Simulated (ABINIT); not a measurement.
# A GW chain in ABINIT: SnS2 (Berndtite-2T), part 3 of 3

Aim: the G0W0 gap of SnS2 (Berndtite-2T) on PBE, step by step.

ABINIT 10.8.3; PBE and many-body steps on it, plane waves. Known limits of the many-body steps: not at the basis limit; no spin-orbit coupling; coarse k mesh.

So far. Step 3 (Bands along the symmetry lines): The gap is 1.418 eV, −0.043 eV from the run before at this level. Step 4 (Empty states on the mesh, 3×3×2 mesh, 211 bands): On this mesh the gap is 1.903 eV. The earlier step found 1.461 eV, so this mesh misses an edge.

The database entry behind the starting cell differs from later determinations by our own check (c about 0.5 % short), so it need not match the best structure at ambient conditions.

### Step 5. Screening, 3×3×2 mesh, 193 bands, screening to 163.3 eV

The RPA dielectric matrix is built and inverted for each q.

This step: RPA screening on PBE, plane waves, norm-conserving pseudopotentials.

run.abi

```
acell 3*1.0 Angstrom
rprim 
  3.639000000016 -0.000000000004 0.000000000000
  -1.819500000005 3.151466444388 0.000000000000
  0.000000000000 0.000000000000 5.868000000000
ntypat 2
znucl 50 16
natom 3
typat 1 2 2
xred 
  0.000000000000 0.000000000000 0.000000000000
  0.333333333333 0.666666666667 0.250000000000
  0.666666666667 0.333333333333 0.750000000000
pp_dirpath "pseudos"
pseudos "Sn.upf, S.upf"
ecut 38
ngkpt 3 3 2
nshiftk 1
shiftk 0 0 0
kptopt 1
chksymbreak 0
istwfk *1
occopt 1
irdwfk 1
optdriver 3
nband 193
ecuteps 6
inclvkb 2
awtr 1
symchi 1
indata_prefix "in"
outdata_prefix "out"
tmpdata_prefix "tmp"
```

On the command line:

```bash
$ OMP_NUM_THREADS=1 mpirun -n 4 abinit run.abi > log
```

Numbers of over 12 decimals in the logs are rounded to 6 here.

The log of the run:

```text
.Version 10.8.3 of ABINIT. v10.8.2 released Aug 2026.

 Symmetries : space group P-3 m 1 (#164); Bravais hP (primitive hexag.)
[... echo of the input left out ...]
== DATASET  1 ==================================================================
-   mpi_nproc: 4, omp_nthreads: 1 (-1 if OMP is not activated)

--- !DatasetInfo
iteration_state: {dtset: 1, }
dimensions: {natom: 3, nkpt: 6, mband: 193, nsppol: 1, nspinor: 1, nspden: 1, mpw: 5155, }
cutoff_energies: {ecut:  38.0, pawecutdg:  -1.0, }
electrons: {nelect:   3.40000000E+01, charge:   0.00000000E+00, occopt:   1.00000000E+00, tsmear:   1.00000000E-02, }

 SCREENING: Calculation of the susceptibility and dielectric matrices

 Based on a program developped by R.W. Godby, V. Olevano, G. Onida, and L. Reining.
 Incorporated in ABINIT by V. Olevano, G.-M. Rignanese, and M. Torrent.
.Using double precision arithmetic ; gwpc =  8

[... cell and pseudopotentials left out ...]
--------------------------------------------------------------------------------

 ==== K-mesh for the wavefunctions ====
 Number of points in the irreducible wedge :     6
[... list of points left out ...]
 Together with 12 symmetry operations and time-reversal symmetry
 yields    18 points in the full Brillouin Zone.

 ==== Q-mesh for the screening function ====
 Number of points in the irreducible wedge :     6
[... list of points left out ...]
 Together with 12 symmetry operations and time-reversal symmetry
 yields    18 points in the full Brillouin Zone.

 setmesh: FFT mesh size selected  =    24x   24x   45
          total number of points  =        25920

 vcoul_init : cutoff-mode = AUXILIARY_FUNCTION
 q-points for optical limit:   1
     1)      0.000010    0.000020    0.000030

- screening: taking advantage of time-reversal symmetry
- Maximum band index for partially occupied states nbvw = 17
- Remaining bands to be divided among processors   nbcw = 176
- Number of bands treated by each node ~44

 Number of electrons calculated from density =   34.0000; Expected =   34.0000
 average of density, n =  0.074868
 r_s =    1.4719
 omega_plasma =   26.3939 [eV]

 calculating chi0 at frequencies [eV] :
  1    0.000000E+00    0.000000E+00
  2    0.000000E+00    2.639395E+01

--------------------------------------------------------------------------------
  q-point number  1        q = ( 0.000000, 0.000000, 0.000000) [r.l.u.]
--------------------------------------------------------------------------------
[... chi0 elements left out ...]
 For q-point:  0.000010 0.000020 0.000030
  dielectric constant =  11.0371
  dielectric constant without local fields =  12.8446

  Average fulfillment of the sum rule on Im[epsilon] for q-point    1 :     75.16  [%]
[... wings left out ...]
  q-point number  2        q = ( 0.333333, 0.000000, 0.000000) [r.l.u.]
--------------------------------------------------------------------------------
[... chi0 elements left out ...]
  Average fulfillment of the sum rule on Im[epsilon] for q-point    2 :     78.81  [%]

 [... 4 further q-points ...]
```

Wall time 68 s (4 MPI ranks of Intel Xeon 6975P-C (Granite Rapids), shared host); peak memory 1.1 GiB.

This step gave:

| Property | Result |
| --- | --- |
| ε∞ with local fields, on this mesh, along the program's q direction | 11.04 |
| the same without local fields | 12.84 |
| plasma frequency | 26.39 eV |
| plane waves in the screening matrix | 313 |

Local fields lower ε∞ by 14 %. On a Γ-centred mesh this coarse the value itself is usually too large, while a short band sum pulls it down.

### Step 6. Self-energy, 3×3×2 mesh, 193 bands, screening to 163.3 eV

The self-energy is evaluated for the states that the input lists, and the levels follow from it, in one-shot runs by the linearised quasiparticle equation.

This step: G0W0 on PBE, plane waves, norm-conserving pseudopotentials.

Edit run.abi of step 5 so:

```diff
@@ -24,8 +24,17 @@
 irdwfk 1
-optdriver 3
+optdriver 4
 nband 193
+gwcalctyp 0
+ecutsigx 38
+symsigma 1
+nkptgw 2
+kptgw 
+  0.0000000000 0.0000000000 0.0000000000
+  0.3333333333 0.0000000000 0.5000000000
+bdgw 
+  15 19
+  16 19
 ecuteps 6
-inclvkb 2
-awtr 1
-symchi 1
+irdscr 1
+ppmodel 1
 indata_prefix "in"
```

The log of the run:

```text
.Version 10.8.3 of ABINIT. v10.8.2 released Aug 2026.

 Symmetries : space group P-3 m 1 (#164); Bravais hP (primitive hexag.)
[... echo of the input left out ...]
== DATASET  1 ==================================================================
-   mpi_nproc: 4, omp_nthreads: 1 (-1 if OMP is not activated)

--- !DatasetInfo
iteration_state: {dtset: 1, }
dimensions: {natom: 3, nkpt: 6, mband: 193, nsppol: 1, nspinor: 1, nspden: 1, mpw: 5155, }
cutoff_energies: {ecut:  38.0, pawecutdg:  -1.0, }
electrons: {nelect:   3.40000000E+01, charge:   0.00000000E+00, occopt:   1.00000000E+00, tsmear:   1.00000000E-02, }

 SIGMA: Calculation of the GW corrections

 Based on a program developped by R.W. Godby, V. Olevano, G. Onida, and L. Reining.
 Incorporated in ABINIT by V. Olevano, G.-M. Rignanese, and M. Torrent.
.Using double precision arithmetic ; gwpc =  8

[... cell and pseudopotentials left out ...]
--------------------------------------------------------------------------------

 ==== K-mesh for the wavefunctions ====
 Number of points in the irreducible wedge :     6
[... list of points left out ...]
 Together with 12 symmetry operations and time-reversal symmetry
 yields    18 points in the full Brillouin Zone.

 ==== Q-mesh for screening function ====
 Number of points in the irreducible wedge :     6
[... list of points left out ...]
 Together with 12 symmetry operations and time-reversal symmetry
 yields    18 points in the full Brillouin Zone.

 vcoul_init : cutoff-mode = AUXILIARY_FUNCTION
 q-points for optical limit:   1
     1)      0.000010    0.000020    0.000030
 setmesh: FFT mesh size selected  =    36x   36x   64
          total number of points  =        82944

 Number of electrons calculated from density =   34.0000; Expected =   34.0000
 average of density, n =  0.074868
 r_s =    1.4719
 omega_plasma =   26.3939 [eV]

 === KS Band Gaps ===
  >>>> For spin  1
   Minimum direct gap =   1.9668 [eV], located at k-point      :   0.0000  0.0000  0.0000
   Fundamental gap    =   1.9035 [eV], Top of valence bands at :   0.0000  0.0000  0.0000
                                       Bottom of conduction at :   0.3333  0.0000  0.5000
 SIGMA fundamental parameters:
 PLASMON POLE MODEL  1
 number of plane-waves for SigmaX                 5155
 number of plane-waves for SigmaC and W            313
 number of plane-waves for wavefunctions          5155
 number of bands                                   193
 number of independent spin polarizations            1
 number of spinorial components                      1
 number of k-points in IBZ                           6
 number of q-points in IBZ                           6
 number of symmetry operations                      12
 number of k-points in BZ                           18
 number of q-points in BZ                           18
 number of frequencies for dSigma/dE                 9
 frequency step for dSigma/dE [eV]                0.25
 number of omega for Sigma on real axis              0
 max omega for Sigma on real axis  [eV]           0.00
 zcut for avoiding poles [eV]                     0.10

 EPSILON^-1 parameters (SCR file):
 dimension of the eps^-1 matrix on file            313
 dimension of the eps^-1 matrix used               313
 number of plane-waves for wavefunctions          5155
 number of bands                                   193
 number of q-points in IBZ                           6
 number of frequencies                               2
 number of real frequencies                          1
 number of imag frequencies                          1

 matrix elements of self-energy operator (all in [eV])

 Perturbative Calculation

--- !SelfEnergy_ee
iteration_state: {dtset: 1, }
kpoint     : [   0.000,    0.000,    0.000, ]
spin       : 1
KS_gap     :    1.967
QP_gap     :    2.907
Delta_QP_KS:    0.940
data: !SigmaeeData |
     Band     E0 <VxcDFT>   SigX SigC(E0)      Z dSigC/dE  Sig(E)    E-E0       E
       15   4.476 -13.684 -16.341   1.970   0.770  -0.298 -14.213  -0.529   3.946
       16   4.476 -13.684 -16.341   1.970   0.770  -0.298 -14.213  -0.529   3.946
       17   4.862 -13.523 -16.120   1.867   0.772  -0.295 -14.086  -0.563   4.298
       18   6.828 -13.103  -8.858  -3.773   0.797  -0.255 -12.727   0.377   7.205
       19   8.516 -10.943  -6.247  -4.318   0.808  -0.238 -10.638   0.305   8.821

--- !SelfEnergy_ee
iteration_state: {dtset: 1, }
kpoint     : [   0.333,    0.000,    0.500, ]
spin       : 1
KS_gap     :    2.444
QP_gap     :    3.349
Delta_QP_KS:    0.904
data: !SigmaeeData |
     Band     E0 <VxcDFT>   SigX SigC(E0)      Z dSigC/dE  Sig(E)    E-E0       E
       16   3.792 -12.736 -15.637   2.099   0.773  -0.294 -13.355  -0.620   3.172
       17   4.321 -13.384 -16.086   1.982   0.770  -0.298 -13.938  -0.554   3.767
       18   6.765 -12.867  -8.929  -3.497   0.795  -0.258 -12.516   0.350   7.115
       19   9.841 -11.001  -6.263  -4.381   0.804  -0.245 -10.714   0.288  10.129

== END DATASET(S) ==============================================================
================================================================================

 -outvars: echo values of variables after computation  --------
           etotal      0.0000000000E+00
            nband         193
             nkpt           6
          spgroup         164
 [... the other variables as echoed above ...]

 Calculation completed.
```

Elapsed: 25 s, on 4 MPI ranks; peak memory 1 GiB; 98 s of CPU time.

Numbers from this step:

```
G0W0 gap on the points computed              : 2.817 eV
starting gap on the mesh                     : 1.903 eV
k of the valence top                         : 0, 0, 0
k of the conduction bottom                   : 0.3333, 0, 0.5
Z at the valence top                         : 0.772
Z at the conduction bottom                   : 0.795
least direct G0W0 gap on the computed points : 2.907 eV
```

The gap on the mesh goes from 1.90 eV to 2.82 eV, a correction of +0.91 eV. The start differs from the 1.46 eV found before because the two sample other k points.

Limits: finite bands, cutoff and mesh; no spin-orbit coupling; coarse k mesh. v1 is the top filled band, c1 the lowest empty one. The levels before and after the correction (eV, zero at the valence-band top of each column):

|  | conduction bottom | valence top |
| --- | --- | --- |
| Kohn-Sham | 1.90 | 0.00 |
| G0W0 | 2.82 | 0.00 |

|  | level | energy (eV) |
| --- | --- | --- |
| Kohn-Sham | Γ v3-v2 | -0.386 |
| Kohn-Sham | Γ v1 | 0.000 |
| Kohn-Sham | Γ c1 | 1.967 |
| Kohn-Sham | Γ c2 | 3.654 |
| Kohn-Sham | (0.333 0 0.5) v2 | -1.070 |
| Kohn-Sham | (0.333 0 0.5) v1 | -0.541 |
| Kohn-Sham | (0.333 0 0.5) c1 | 1.903 |
| Kohn-Sham | (0.333 0 0.5) c2 | 4.980 |
| G0W0 | Γ v3-v2 | -0.352 |
| G0W0 | Γ v1 | 0.000 |
| G0W0 | Γ c1 | 2.907 |
| G0W0 | Γ c2 | 4.523 |
| G0W0 | (0.333 0 0.5) v2 | -1.126 |
| G0W0 | (0.333 0 0.5) v1 | -0.531 |
| G0W0 | (0.333 0 0.5) c1 | 2.817 |
| G0W0 | (0.333 0 0.5) c2 | 5.831 |

### Step 7. Where the time went

Times are wall times on 4 MPI ranks of Intel Xeon 6975P-C (Granite Rapids), shared host, good to a factor of about two.

| step | time | share | memory (GiB) |
| --- | --- | --- | --- |
| ground state | 36 s | 11 % | 0.39 |
| bands along the symmetry lines | 45 s | 14 % | 0.44 |
| empty states on the mesh | 2.6 min | 47 % | 0.44 |
| screening | 68 s | 21 % | 1.1 |
| self-energy | 25 s | 8 % | 1.0 |

### Step 8. What came out

```yaml
pbe_gap: 1.42 eV, indirect
g0w0_gap_on_the_mesh: 2.82 eV
g0w0_gap_over_the_zone_rigid_shift: 2.33 eV
gw_settings: 3×3×2 mesh, 193 bands, screening to 163.3 eV, Godby-Needs plasmon pole
known_limits: not at the basis limit; no spin-orbit coupling; coarse k mesh
```

In words: G0W0 moves the gap on the mesh from 1.90 eV to 2.82 eV (+0.91 eV), with Z of 0.77 and 0.80 at the edges. The mesh misses the band edges by 0.49 eV in all; a rigid shift gives 2.33 eV for the zone. Local fields lower the RPA ε∞ on this mesh from 12.84 to 11.04; a Γ-centred mesh this coarse tends to raise both, most where the direct gap is narrow, while a short band sum lowers them. Only 2 of the mesh's irreducible points were corrected, so a valley elsewhere could overtake. The dearest step here is «empty states on the mesh». Bands and cutoff are finite, so the gap is not at the basis limit. The miss can reach some tenths of an eV and take either sign; the mesh is an error of its own. In the G0W0 run levels were corrected at 2 k points alone, so a gap called «on the mesh» is the least over those, and an edge elsewhere would be missed. A denser mesh or path gives a starting gap of 1.42 eV: the GW mesh misses a band edge, so its gaps are not the fundamental one. The 3×3×2 mesh is coarse for this cell, which bears on the long-range parts of exchange and screening. The many-body steps are scalar-relativistic: spin-orbit coupling is not in them.

[Paths, hosts, dates, memory and timing lines, banners, echoed tables and standing remarks are left out of the program output.]

[Logs are printed without paths, hosts, clocks, repeated set-up lines and the standing remarks that a program may print on its own settings, such as how far it seeks lower states.]

[Runs of the session that timed out or met a known fault of the program may be left out.]

[Hosts, paths, dates, database ids (printed as entryN), source tags and the programs' standing remarks are cut or masked in the printed files.]

[G0W0 gaps are taken among the corrected bands and points alone; a level outside them can change the order at an edge.]

[Where the unnamed code stands beside ABINIT at settings called matched, ABINIT's density can come from a denser mesh and the files from another edition; pairs whose starting gaps differed by over 0.03 eV were left out, so agreement reads better than it is.]
